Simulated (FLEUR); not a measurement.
# EuO: largest sphere moment, antiferro q=(0,1/2,1/2) +- against volume factor, fitted and tested on a withheld row

System: EuO, 1 Eu and 1 O in the cell, space group Fm-3m. From the study “EuO: orders along a scan of the volume”.

Method: PBE with U = 6 eV on Eu f; all-electron FLAPW, Dirac cores, scalar-relativistic bands (FLEUR MaX-R8.1). Settings shared by all rows: kmax 3.66 1/bohr, hist occupations, smearing width 0.05 eV. The opposed order is one of several, taken for its small cell; another can lie lower, so the scan does not name the ground state. Atoms were not relaxed at any point.

Results; the value marked ? is withheld:

| volume factor | largest sphere moment, antiferro q=(0,1/2,1/2) +- (μB) |
| --- | --- |
| 0.88 | 6.88973 |
| 0.91 | 6.90095 |
| 0.94 | ? |
| 0.97 | 6.91705 |
| 1 | 6.92332 |
| 1.03 | 6.92874 |
| 1.06 | 6.93347 |
| 1.09 | 6.93761 |
| 1.12 | 6.94124 |

Choose a law, fit it, and give the withheld largest sphere moment, antiferro q=(0,1/2,1/2) +- (volume factor = 0.94).

**Law.** No simple law fixes this dependence; over a few percent of strain it is smooth while the state stays the same, so an empirical parabola in s = factor − 1 is fitted. In symbols, y = c0 + c1 s + c2 s², with largest sphere moment, antiferro q=(0,1/2,1/2) +- in μB.

**Fit.** Least squares on 8 rows gives c0 = 6.92332, c1 = 0.209445 and c2 = -0.536444.

| volume factor | s | computed | fit | computed − fit |
| --- | --- | --- | --- | --- |
| 0.88 | -0.12 | 6.88973 | 6.890462 | -0.000732 |
| 0.91 | -0.09 | 6.90095 | 6.900125 | 0.000825 |
| 0.97 | -0.03 | 6.91705 | 6.916554 | 0.000496 |
| 1 | 0 | 6.92332 | 6.923320 | 0.000000 |
| 1.03 | 0.03 | 6.92874 | 6.929121 | -0.000381 |
| 1.06 | 0.06 | 6.93347 | 6.933956 | -0.000486 |
| 1.09 | 0.09 | 6.93761 | 6.937825 | -0.000215 |
| 1.12 | 0.12 | 6.94124 | 6.940729 | 0.000511 |

At s = 0 the slope is 0.00209 μB for each percent of the factor.

**Prediction.** At volume factor = 0.94, s = -0.06, so the law predicts 6.908822 μB. The computed value is 6.90970 μB, 0.000878 above the prediction (under 0.1 % of it). The row lies between fitted rows, so this is an interpolation. The miss is 1.7 times the rms residual of the fit, 0.000519.

Measured cost of this study's runs, whether or not they are used above (FLEUR, SCF, PBE+U, LAPW, spin-polarised, EuO), all on 4 MPI ranks of Arm Neoverse V2, shared host:

| atoms | k-mesh | runs | wall time |
| --- | --- | --- | --- |
| 2 | 8×8×8 | 9 | 10 to 12 s each |
| 4 | 8×4×8 | 9 | 58 to 85 s each |

[Hosts, paths, dates, database ids (printed as entryN), source tags and the programs' standing remarks are cut or masked in the printed files.]

[Where a cell is said to come from a database of computed structures, the database is the Materials Project.]
